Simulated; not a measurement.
# The (100) face of fcc Pt (8-atom slab): surface electronic structure

How far below the vacuum do the levels of the (100) face of fcc Pt (8-atom slab) lie, and where along the normal do they sit?

Method: DFT, PBE, plane-wave PAW, default files, scalar-relativistic, in the first sound run; inputs show where later runs differ.

### Step 1. The structure

Symmetry: Fm-3m, No. 225, cubic system. The conventional cell has a = 3.922 Å, b = 3.922 Å, c = 3.922 Å, α = 90.00°, β = 90.00°, γ = 90.00°. Pt has 12 Pt at 2.77 Å nearest.

### Step 2. The crystal that the slab is cut from

The crystal itself, as given and without relaxation, is the reference for what the surface changes.

input.yaml

```yaml
crystal:
  lattice:
    - [0.0, 1.9609, 1.9609]
    - [1.9609, 0.0, 1.9609]
    - [1.9609, 1.9609, 0.0]
  atoms:
    - { symbol: Pt, position: [0.0, 0.0, 0.0] }
kpoints:
  mp_grid: { grid: [18, 18, 18] }
scf:
  occupations: { method: fermi_dirac, width: 0.05 }
  n_extra_bands: 12
hamiltonian:
  xc: pbe
  pseudopotentials: { kind: paw }
output:
  forces: true
  stress: true
  dos:
    projected: true
    de: 0.05
    e_range: [-30, 12]
    nscf_kmesh: { grid: [24, 24, 24] }
```

Command:

```
$ dft run input.yaml --threads 4 --pin off --max-ram 14336MiB --backend cpu --events-out ev --progress --plain --runs-dir out
```

Numbers of over 12 decimals in the logs are rounded to 6 here.

The log of the run:

```text
scf.n_extra_bands = 12 over 9 filled bands (N_el = 18.0): the run solves 21 bands
Engine: dft, aarch64-unknown-linux-gnu
Pseudopotentials: kind: paw
Pseudopotential: Pt, paw, valence charge 18, recommended cutoff 420 eV (normal), Pt.paw
Functional definition: PBE
  parameter kappa = 0.804
  parameter beta = 0.066725
  exchange = pbe_x(kappa = kappa, mu = beta*pi^2/3)
  correlation = pbe_c(beta = beta)
Crystal: 1 atoms, lattice volume = 15.080 Å³
Basis set: ecut = 420 eV, 283 PW (Γ), exchange–correlation on 40×40×40 points (8 copies of the dense FFT grid, shifted against one another)
Bands: 21, of which v1, the nominal top of the filled ones, is band 9 counted from 1 (8 counted from 0)
Symmetry: 48 space group operations
Space group: Fm-3m (ITA 225), of the structure as read, at distance tolerance 2.5e-5 Å
k-points: 195 of 5832
Non-local potential: Pt, projectors of the file, l = 0: 3, l = 1: 2, l = 2: 2, l = 3: 1
PAW form: soft (Blöchl's): semilocal exchange-correlation on the pseudo side does not see the compensation charge
PAW one-centre angular grid: Pt, 590 points (default); XC on 64 Gauss nodes
Initial density: superposition of atomic densities (neutral atoms: chi_scale 0, normalization atom), corrected by the library's trained network
Initial wavefunctions: pseudopotential atomic-orbital guess
Functional: x = pbe(κ = 0.804, μ = 0.219515), c = pbe(β = 0.066725)
SCF iter   1: F=—  HF=-12523.002307 eV  |F-HF|=—  |Δ(HF+E_count)|=         —  Δρ=3.01e-3  dr2=2.02e-4  ethr=1.77e-3  ⟨swp⟩=5.4  Hψ=19115  notcnv=0  defer=489
preconditioner: auto → none  [metal: Δε(μ)=0.004 eV  Ē_g=27.786 eV  σ=0.050 eV  W_gap=0.02  n_scr=8 (ndim 8)  ℏωp=30.2 eV  f_vac=0.000  D(μ)=2.07/eV (n_scr^D=26)  sad-step TF]
SCF iter   2: F=—  HF=-12523.002455 eV  |F-HF|=—  |Δ(HF+E_count)|=   1.49e-4  Δρ=1.80e-3  dr2=1.38e-4  ethr=1.12e-6  ⟨swp⟩=2.8  Hψ=7220  notcnv=0  defer=958
SCF iter   3: F=—  HF=-12523.002605 eV  |F-HF|=—  |Δ(HF+E_count)|=   1.49e-4  Δρ=6.98e-4  dr2=3.11e-5  ethr=7.68e-7  ⟨swp⟩=2.0  Hψ=3910  notcnv=0  defer=958
SCF iter   4: F=—  HF=-12523.002622 eV  |F-HF|=—  |Δ(HF+E_count)|=   1.71e-5  Δρ=2.91e-4  dr2=1.28e-5  ethr=1.73e-7  ⟨swp⟩=2.1  Hψ=3839  notcnv=0  defer=958
SCF iter   5: F=—  HF=-12523.002618 eV  |F-HF|=—  |Δ(HF+E_count)|=   3.61e-6  Δρ=9.94e-5  dr2=1.47e-6  ethr=7.11e-8  ⟨swp⟩=1.8  Hψ=3601  notcnv=0  defer=958
SCF iter   6: F=-12523.002618 eV  HF=-12523.002618 eV  |F-HF|=1.29e-8  |Δ(HF+E_count)|=   4.34e-7  Δρ=1.12e-5  dr2=1.92e-8  ethr=5.56e-10  ⟨swp⟩=7.9  Hψ=19120  notcnv=0
SCF 1 converged in 6 iterations: F = -12523.002618 eV  dr2 = 1.92e-8
  greatest PAW one-centre occupation: 1.000 electrons in one spin orbital (limit 2), on the Pt atom at site 0 (counted from 0), in its partial waves of l = 0
NSCF: frozen V_eff on 413 k-points
SCF converged after 6 iterations
Free energy (F): -12523.002618 eV
Harris-Foulkes:  -12523.002618 eV  (|F-HF|=1.29e-8)
Internal energy: -12522.986067 eV  (E = F + TS)
E sigma→0 (E₀):  -12522.994342 eV
Entropy (-TS):   -0.016551 eV (-16.551 meV/atom)
Fermi energy:    23.408615 eV
--- Per-component energies (eV) ---
  E_band       = -128.339098
  E_kinetic    = 638.384676
  E_local      = -1461.013473  (includes V_loc(G=0)·N_el)
  E_nonlocal   = 199.780592
  E_hartree    = 543.169853
  E_xc         = -262.162430
  E_vxc        = -303.366226  (∫ρ·V_xc dr)
  E_paw        = -9454.004145  (= ΣΔE_a)
  E_vpaw       = -288.458509  (= ΣTr[D̂ρ^β])
  E_aug_tail   = 0.000205  (compensation charges beyond the density's cutoff)
  E_ewald      = -2727.141345
  E_smearing   = -0.016551  (= −TS)
  E_closure    = 0.000000  (closes the sum)
  Σ components = -12523.002618   (vs F -12523.002618, Δ=0.00e0)
--- Forces (eV/Å), atoms counted from 1 ---
  atom   1  Pt    -0.00000000    -0.00000000     0.00000000
  max |Σ_I F_I| component: 1.27e-31 eV/Å
--- Stress (GPa, compression-positive) ---
       10.113814       0.000000      -0.000000
        0.000000      10.113814       0.000000
       -0.000000       0.000000      10.113814
  P = ⅓ Tr σ = 10.1138 GPa (101.138 kbar)
--- Band table (eV; the first three rows and the last of 195) ---
  k-point 0: bands = [... 5 lower, 19.6024, 19.6024, 19.6024, 21.7633, 21.7633, 38.0240, 42.9647, 42.9647, ... 8 higher]
  k-point 1: bands = [... 5 lower, 19.5463, 19.6525, 19.6525, 21.7350, 21.7350, 38.2170, 42.2979, 43.1538, ... 8 higher]
  k-point 2: bands = [... 5 lower, 19.4024, 19.7836, 19.7836, 21.6747, 21.6747, 38.7429, 40.9034, 43.7037, ... 8 higher]
  k-point 194: bands = [... 5 lower, 18.4108, 19.3077, 21.4752, 23.9036, 30.5676, 30.9747, 32.3495, 35.4448, ... 8 higher]
```

The job ended after 2.6 s (4 threads of Arm Neoverse V1, shared host; peak memory 0.31 GiB).

Numbers from this step:

* free energy: -12523.0026 eV
* energy at zero smearing: -12522.9943 eV
* smearing term TS: 0.01655 eV
* Fermi energy: 23.41 eV
* symmetry operations: 48
* pressure: 10.11 GPa
* zero of energy: Fermi level
* share of occupied states in no projected shell: 0.0149 of the occupied states in the window
* DOS at the Fermi level: 2.029 states/eV/cell

This run's widths, added to any smearing of the DOS itself: Gaussian 0.15 eV, Lorentzian 0.05 eV plus 0.03 an eV of depth. The intensity by binding energy, zero at the Fermi level; values in % of the maximum within 13 eV:

| binding energy (eV) | 21.2 eV | 60 eV | 600 eV | 1486.7 eV | 5950 eV |
| --- | --- | --- | --- | --- | --- |
| -1 | 0.881 | 0.882 | 0.883 | 0.882 | 0.884 |
| 0 | 50.5 | 50.6 | 50.4 | 50.4 | 50.2 |
| 1 | 54.0 | 54.0 | 53.9 | 54.0 | 53.8 |
| 2 | 72.7 | 72.7 | 72.6 | 72.6 | 72.5 |
| 3 | 62.5 | 62.5 | 62.6 | 62.6 | 62.8 |
| 4 | 75.7 | 75.7 | 75.8 | 75.7 | 75.9 |
| 5 | 60.4 | 60.4 | 60.3 | 60.4 | 60.2 |
| 6 | 57.2 | 57.2 | 57.8 | 57.7 | 58.5 |
| 7 | 23.0 | 22.9 | 24.3 | 24.1 | 26.0 |
| 8 | 2.90 | 2.84 | 3.69 | 3.57 | 4.69 |
| 9 | 0.973 | 0.937 | 1.45 | 1.37 | 2.05 |
| 10 | 0.484 | 0.472 | 0.659 | 0.631 | 0.880 |
| 11 | 0.302 | 0.300 | 0.323 | 0.320 | 0.351 |

Recipe: projected DOS times atomic cross section and asymmetry factor (unpolarised light, 54.7° from the beam), occupied states only, Fermi edge at 77 K, a Lorentzian width of 0.05 eV growing by 0.03 eV per eV of binding energy, and a resolution of 0.15 eV. Curves are cut 10 eV under the photon energy, above any shell that the free atom's threshold puts out of reach, or at the lower edge of the window: 11.2 eV at 21.2 eV, 11.7 eV at 60 eV, 11.7 eV at 600 eV, 11.7 eV at 1486.7 eV and 11.7 eV at 5950 eV. Matrix elements of the solid and inelastic losses aren't modelled, nor non-dipole terms, which matter above 3 keV.

How the area divides among the shells (%):

| shell | 21.2 eV | 60 eV | 600 eV | 1486.7 eV | 5950 eV |
| --- | --- | --- | --- | --- | --- |
| Pt 6s | 0.2 | 0.1 | 1.4 | 1.2 | 3.0 |
| Pt 5d | 99.7 | 99.9 | 98.5 | 98.7 | 96.9 |

At this lattice the functional leaves a pressure of 10.1 GPa, which widens the bands against the functional's own equilibrium. At the Fermi level the DOS is 2.03 states/eV a cell, and on the broadened curves Pt 5d holds 97 % of the total there.

### Step 3. Relaxation

System of this step: Pt. The cell holds 8 atoms: 8 Pt. Cell: a = 2.773 Å, b = 3.922 Å, c = 26.726 Å, α = 90.0°, β = 90.0°, γ = 135.0°. It derives from Pt. How the cell was made: stoichiometric; both faces alike. Regions: L1, 1 atom (1 Pt); L2, 1 atom (1 Pt); L3, 1 atom (1 Pt); mid, 2 atoms (2 Pt); rest, 3 atoms (3 Pt). Vacuum lies along c.

The cut or typed positions aren't at rest, and spectra shift with geometry, so the relaxation comes first. 2 atoms are held to stand for the bulk.

input.yaml

```yaml
crystal:
  lattice:
    - [2.7731313745, 0.0, 0.0]
    - [-2.7731313745, 2.7731313745, 0.0]
    - [0.0, 0.0, 26.7263]
  atoms:
    - { symbol: Pt, position: [1.0, 1.0, 0.75679387] }
    - { symbol: Pt, position: [1.0, 0.5, 0.683424193] }
    - { symbol: Pt, position: [1.0, 1.0, 0.610054516] }
    - { symbol: Pt, position: [1.0, 0.5, 0.536684839] }
    - { symbol: Pt, position: [1.0, 1.0, 0.463315161] }
    - { symbol: Pt, position: [1.0, 0.5, 0.389945484] }
    - { symbol: Pt, position: [1.0, 1.0, 0.316575807] }
    - { symbol: Pt, position: [1.0, 0.5, 0.24320613] }
kpoints:
  mp_grid: { grid: [16, 16, 1] }
scf:
  occupations: { method: fermi_dirac, width: 0.05 }
  n_extra_bands: 8
hamiltonian:
  xc: pbe
  pseudopotentials: { kind: paw }
output:
  forces: true
  write_potential: true
  volumetric_format: []
relax:
  f_tol: 0.03
  max_steps: 45
  constraints: [{ sites: [3, 4] }]
```

The log of the run:

```text
[...]
Crystal: 8 atoms, lattice volume = 205.532 Å³
Basis set: ecut = 420 eV, 4101 PW (Γ), exchange–correlation on 40×54×360 points (8 copies of the dense FFT grid, shifted against one another)
Bands: 80, of which v1, the nominal top of the filled ones, is band 72 counted from 1 (71 counted from 0)
Symmetry: 16 space group operations
[...]
k-points: 45 of 256
[...]
SCF iter   1: F=—  HF=-100182.529634 eV  |F-HF|=—  |Δ(HF+E_count)|=         —  Δρ=2.27e-2  dr2=2.36e1  ethr=1.77e-3  ⟨swp⟩=7.0  Hψ=14432  notcnv=0  defer=8
[...]
SCF iter   8: F=-100182.316897 eV  HF=-100182.316906 eV  |F-HF|=9.42e-6  |Δ(HF+E_count)|=   6.18e-6  Δρ=2.90e-5  dr2=1.04e-5  ethr=1.56e-8  ⟨swp⟩=12.8  Hψ=35651  notcnv=0
SCF 1 converged in 8 iterations: F = -100182.316897 eV  dr2 = 1.04e-5
  Residual-converged pass: ⟨swp⟩=1.0  Hψ=3780  notcnv=0  max |occ|·‖R‖ = 7.1e-9 eV (tolerance 1.0e-8 eV)  dr2=1.04e-5  dr2_onsite=1.18e-7  max |Δocc| = 1.7e-10
[...]
relax step   1: F+E_penalty+E_count = -100182.31689699 eV  Δ(F+E_penalty+E_count) = +0.000e0 eV  max|allowed force component| = 3.208e-1 eV/Å  Δτ_max = 0.0000 Å  (8 SCF iters, dr2 threshold 2.25e-5 eV, accepted)
[...]
iter 1 solved again at ethr=4.43e-4 eV; its pass at ethr=3.10e-3 eV (dr2=6.38e-1 eV) is discarded
[...]
SCF iter   9: F=-100182.348648 eV  HF=-100182.348650 eV  |F-HF|=2.51e-6  |Δ(HF+E_count)|=   6.99e-7  Δρ=1.20e-5  dr2=2.70e-6  ethr=4.47e-9  ⟨swp⟩=11.0  Hψ=30332  notcnv=0
SCF 2 converged in 9 iterations: F = -100182.348648 eV  dr2 = 2.70e-6
[...]
relax step   2: F+E_penalty+E_count = -100182.34864769 eV  Δ(F+E_penalty+E_count) = -3.175e-2 eV  max|allowed force component| = 2.094e-1 eV/Å  Δτ_max = 0.1935 Å  (9 SCF iters, dr2 threshold 6.43e-6 eV, accepted)
SCF iter   1: F=—  HF=-100182.383518 eV  |F-HF|=—  |Δ(HF+E_count)|=         —  Δρ=7.61e-3  dr2=6.77e-2  ethr=7.35e-4  ⟨swp⟩=4.6  Hψ=8526  notcnv=0  defer=33
[...]
SCF iter   8: F=-100182.365897 eV  HF=-100182.365897 eV  |F-HF|=6.02e-8  |Δ(HF+E_count)|=   6.92e-8  Δρ=9.71e-6  dr2=2.26e-7  ethr=1.90e-9  ⟨swp⟩=12.0  Hψ=31835  notcnv=0
SCF 3 converged in 8 iterations: F = -100182.365897 eV  dr2 = 2.26e-7
relax step   3: F+E_penalty+E_count = -100182.36589688 eV  Δ(F+E_penalty+E_count) = -1.725e-2 eV  max|allowed force component| = 1.452e-2 eV/Å  Δτ_max = 0.0782 Å  (8 SCF iters, dr2 threshold 2.74e-6 eV, accepted)
[...]
SCF iter   3: F=-100182.365897 eV  HF=-100182.365897 eV  |F-HF|=4.55e-8  |Δ(HF+E_count)|=   8.36e-8  Δρ=2.62e-6  dr2=5.62e-8  ethr=6.94e-11  ⟨swp⟩=8.9  Hψ=29012  notcnv=0
SCF 4 converged in 3 iterations: F = -100182.365897 eV  dr2 = 5.62e-8
relax step   4: F+E_penalty+E_count = -100182.36589696 eV  Δ(F+E_penalty+E_count) = -7.811e-8 eV  max|allowed force component| = 1.459e-2 eV/Å  Δτ_max = 0.0000 Å  (3 SCF iters, accepted)
NSCF: frozen V_eff on 45 k-points
the band table was solved once a step of the walk had ended and its energy, with any forces and stress, was formed, with the checks that follow a solve (14948 applications of the Hamiltonian). They found nothing against the state; the energy, forces and stress were not computed again (output.eigenvalues in the input reference)
WARN: The output density's exchange-correlation potential varies sharply where the density is thin. Do not read a vacuum level from v_tot or v_xc, or from such a field of the output density. On a cell that repeats whose density bears no net charge and no dipole along the vacuum's axis use v_es (v_loc + v_h of the components); under efield.dipole_correction with no amplitude use v_es + v_field, which holds any externa [...]
SCF converged after 3 iterations
Free energy (F): -100182.365897 eV
[...]
Internal energy: -100182.224475 eV  (E = F + TS)
E sigma→0 (E₀):  -100182.295186 eV
Entropy (-TS):   -0.141422 eV (-17.678 meV/atom)
Fermi energy:    11.322089 eV
[...]
--- Forces (eV/Å), atoms counted from 1 ---
  atom   1  Pt     0.00000000     0.00000000     0.00207645
  atom   2  Pt     0.00000000     0.00000000     0.01459044
  atom   3  Pt     0.00000000     0.00000000     0.00386014
  atom   4  Pt     0.00000000     0.00000000     0.39929593
  atom   5  Pt     0.00000000     0.00000000    -0.39929593
  atom   6  Pt     0.00000000     0.00000000    -0.00386014
  atom   7  Pt     0.00000000     0.00000000    -0.01459044
  atom   8  Pt     0.00000000     0.00000000    -0.00207645
  max |Σ_I F_I| component: 8.67e-19 eV/Å
--- Band table (eV; the first three rows and the last of 45) ---
  k-point 0: bands = [... 68 lower, 10.8072, 10.8072, 10.8817, 10.9664, 11.1841, 11.3822, 11.3822, 11.4239, ... 4 higher]
  k-point 1: bands = [... 68 lower, 10.5377, 10.6639, 11.0114, 11.0782, 11.0854, 11.0907, 11.3429, 11.3660, ... 4 higher]
  k-point 2: bands = [... 68 lower, 10.4206, 10.5355, 10.6075, 10.9014, 11.0649, 11.2017, 11.2941, 11.3505, ... 4 higher]
  k-point 44: bands = [... 68 lower, 11.9182, 11.9182, 12.4294, 12.4294, 13.9257, 13.9257, 15.3095, 15.3095, ... 4 higher]
--- Relaxed structure (4 steps of the walk, 4 accepted, 0 SCFs on fresh bases) ---
  F+E_penalty+E_count = -100182.36589696 eV   max|allowed force component| = 1.459e-2 eV/Å
  atoms:
    - { symbol: Pt, position: [1.0, 1.0, 0.761134] }
    - { symbol: Pt, position: [1.0, 0.5, 0.687541] }
    - { symbol: Pt, position: [1.0, 1.0, 0.612283] }
    - { symbol: Pt, position: [1.0, 0.5, 0.536684839] }
    - { symbol: Pt, position: [1.0, 1.0, 0.463315161] }
    - { symbol: Pt, position: [1.0, 0.5, 0.387717] }
    - { symbol: Pt, position: [1.0, 1.0, 0.312459] }
    - { symbol: Pt, position: [1.0, 0.5, 0.238866] }
```

The job ended after 48 s (4 threads; peak memory 0.98 GiB).

Relaxation path:

| step | energy less that of the first step (eV) | largest force component (eV/Å) |
| --- | --- | --- |
| 1 | 0.0000 | 0.3208 |
| 2 | -0.0318 | 0.2094 |
| 3 | -0.0490 | 0.0145 |
| 4 | -0.0490 | 0.0146 |

The run keeps the 16 symmetry operations that it works with, so distortions that break them were not tested.

The atoms that moved most (Å):

| atom | dx | dy | dz | length |
| --- | --- | --- | --- | --- |
| Pt8 | 0.000 | 0.000 | -0.116 | 0.116 |
| Pt1 | 0.000 | 0.000 | 0.116 | 0.116 |
| Pt7 | 0.000 | 0.000 | -0.110 | 0.110 |
| Pt2 | 0.000 | 0.000 | 0.110 | 0.110 |
| Pt3 | 0.000 | 0.000 | 0.060 | 0.060 |
| Pt6 | 0.000 | 0.000 | -0.060 | 0.060 |

Numbers from this step:

| Property | Result |
| --- | --- |
| free energy | -100182.3659 eV |
| energy at zero smearing | -100182.2952 eV |
| smearing term TS | 0.1414 eV |
| Fermi energy | 11.32 eV |
| symmetry operations | 16 |
| work function, upper face | 5.699 eV |
| work function, lower face | 5.699 eV |

The relaxation ends 6.1 meV an atom lower, with a largest force component of 0.015 eV/Å on the free atoms.

### Step 4. Bands by layer

The main run: bands along the zone's path, each state's share in the top and middle regions, the DOS and the planar potential.

input.yaml

```yaml
crystal:
  lattice:
    - [2.7731313745, 0.0, 0.0]
    - [-2.7731313745, 2.7731313745, 0.0]
    - [0.0, 0.0, 26.7263]
  atoms:
    - { symbol: Pt, position: [1.0, 1.0, 0.7611340976] }
    - { symbol: Pt, position: [1.0, 0.5, 0.687541176] }
    - { symbol: Pt, position: [1.0, 1.0, 0.6122831014] }
    - { symbol: Pt, position: [1.0, 0.5, 0.536684839] }
    - { symbol: Pt, position: [1.0, 1.0, 0.463315161] }
    - { symbol: Pt, position: [1.0, 0.5, 0.3877168986] }
    - { symbol: Pt, position: [1.0, 1.0, 0.312458824] }
    - { symbol: Pt, position: [1.0, 0.5, 0.2388659024] }
kpoints:
  mp_grid: { grid: [18, 18, 1] }
scf:
  occupations: { method: fermi_dirac, width: 0.05 }
  n_extra_bands: 9
hamiltonian:
  xc: pbe
  pseudopotentials: { kind: paw }
output:
  forces: true
  write_potential: true
  volumetric_format: []
  dos:
    projected: true
    de: 0.05
    e_range: [-30, 12]
    method: { smearing: { sigma: 0.15, scheme: gaussian } }
  eigenstates:
    kpoints:
      - [0.5, 0.0, 0.0]
      - [0.45833333, 0.0, 0.0]
      - [0.41666667, 0.0, 0.0]
      - [0.375, 0.0, 0.0]
      - [0.33333333, 0.0, 0.0]
      - [0.29166667, 0.0, 0.0]
      # [... 29 more points ...]
      - [0.05555556, 0.05555556, 0.0]
      - [0.02777778, 0.02777778, 0.0]
    e_range: [-8.0, 4.0]
    unfold:
      supercell_matrix: [[1, 0, 0], [0, 1, 0], [0, 0, 1]]
      layers:
        axis: 3
        edges: [0.089201, 0.350088, 0.388777, 0.611223, 0.649911, 0.910799]
```

The log of the run:

```text
[...]
Crystal: 8 atoms, lattice volume = 205.532 Å³
Basis set: ecut = 420 eV, 4101 PW (Γ), exchange–correlation on 40×54×360 points (8 copies of the dense FFT grid, shifted against one another)
Bands: 81, of which v1, the nominal top of the filled ones, is band 72 counted from 1 (71 counted from 0)
Symmetry: 16 space group operations
[...]
k-points: 55 of 324
[...]
SCF iter   1: F=—  HF=-100182.575766 eV  |F-HF|=—  |Δ(HF+E_count)|=         —  Δρ=2.24e-2  dr2=2.35e1  ethr=1.77e-3  ⟨swp⟩=6.7  Hψ=17406  notcnv=0  defer=13
[...]
SCF iter   9: F=-100182.374657 eV  HF=-100182.374657 eV  |F-HF|=5.13e-8  |Δ(HF+E_count)|=   1.02e-7  Δρ=3.49e-6  dr2=5.53e-8  ethr=6.94e-11  ⟨swp⟩=14.7  Hψ=40927  notcnv=0
SCF 1 converged in 9 iterations: F = -100182.374657 eV  dr2 = 5.53e-8
[...]
SCF converged after 9 iterations
Free energy (F): -100182.374657 eV
[...]
Internal energy: -100182.240560 eV  (E = F + TS)
E sigma→0 (E₀):  -100182.307608 eV
Entropy (-TS):   -0.134097 eV (-16.762 meV/atom)
Fermi energy:    11.329944 eV
[...]
--- Forces (eV/Å), atoms counted from 1 ---
  atom   1  Pt     0.00000000     0.00000000     0.03130584
  atom   2  Pt     0.00000000     0.00000000     0.00354572
  atom   3  Pt     0.00000000    -0.00000000     0.00517812
  atom   4  Pt     0.00000000     0.00000000     0.38611652
  atom   5  Pt     0.00000000     0.00000000    -0.38611652
  atom   6  Pt     0.00000000    -0.00000000    -0.00517812
  atom   7  Pt     0.00000000     0.00000000    -0.00354572
  atom   8  Pt     0.00000000     0.00000000    -0.03130584
  max |Σ_I F_I| component: 6.94e-18 eV/Å
--- Band table (eV; the first three rows and the last of 55) ---
  k-point 0: bands = [... 68 lower, 10.8102, 10.8102, 10.8844, 10.9673, 11.1845, 11.3853, 11.3853, 11.4263, ... 5 higher]
  k-point 1: bands = [... 68 lower, 10.5729, 10.6590, 11.0365, 11.0740, 11.1236, 11.1348, 11.3583, 11.3832, ... 5 higher]
  k-point 2: bands = [... 68 lower, 10.4252, 10.5977, 10.6705, 10.9098, 11.1043, 11.1834, 11.2367, 11.3285, ... 5 higher]
  k-point 54: bands = [... 68 lower, 11.9089, 11.9089, 12.4347, 12.4347, 13.9234, 13.9234, 15.3081, 15.3081, ... 5 higher]
```

Wall time 31 s (4 threads); peak memory 1.1 GiB; 2 min of CPU time.

Numbers from this step:

| Quantity | Value |
| --- | --- |
| free energy | -100182.3747 eV |
| energy at zero smearing | -100182.3076 eV |
| smearing term TS | 0.1341 eV |
| Fermi energy | 11.33 eV |
| share of occupied states in no projected shell | 0.0139 of the occupied states in the window |
| DOS at the Fermi level | 16.00 states/eV/cell |
| work function, upper face | 5.694 eV |
| work function, lower face | 5.694 eV |

A(k,E), total over k along the path and E. Zero: Fermi level.

Ten even steps from '0' (0.2 eV⁻¹) to '9' (13.0 eV⁻¹), each cell a mean:
```
001000000000132000010000000002
310010000000213110010100000011
731111122101221201001011221012
463223465444322333553334654443
675222556446665644445335664466
256334554444444355333445444444
547425566552223346324455565522
345854555743222257422446556332
112876666533333353543466665333
221385333354334431355543333543
012144454456654422325644544566
102237745799666543464687467986
222533434567777642236544345677
012543222344787443235542223457
233583111223113543445431112231
334663111120001344334421112100
446634211212222367543331112122
566213423421111356763234234211
653112354322223422333123543222
321110232112333100001112321123
000010111113221000000101111132
000000010010000000000100100200
```
Columns: k along the path (Å⁻¹) from 0 to 6.40 (not evenly spaced); rows upwards: E (eV) from -7.7 to 1.61.

(Part 1 of 3 ends here.)

[Logs are printed without paths, hosts, clocks, repeated set-up lines and the standing remarks that a program may print on its own settings, such as how far it seeks lower states.]

[Hosts, paths, dates, database ids (printed as entryN), source tags and the programs' standing remarks are cut or masked in the printed files.]

[Maps of the electrostatic potential energy from the program leave out the sawtooth potential of an applied field or a dipole correction, so their vacuum need not be flat; work functions include it.]
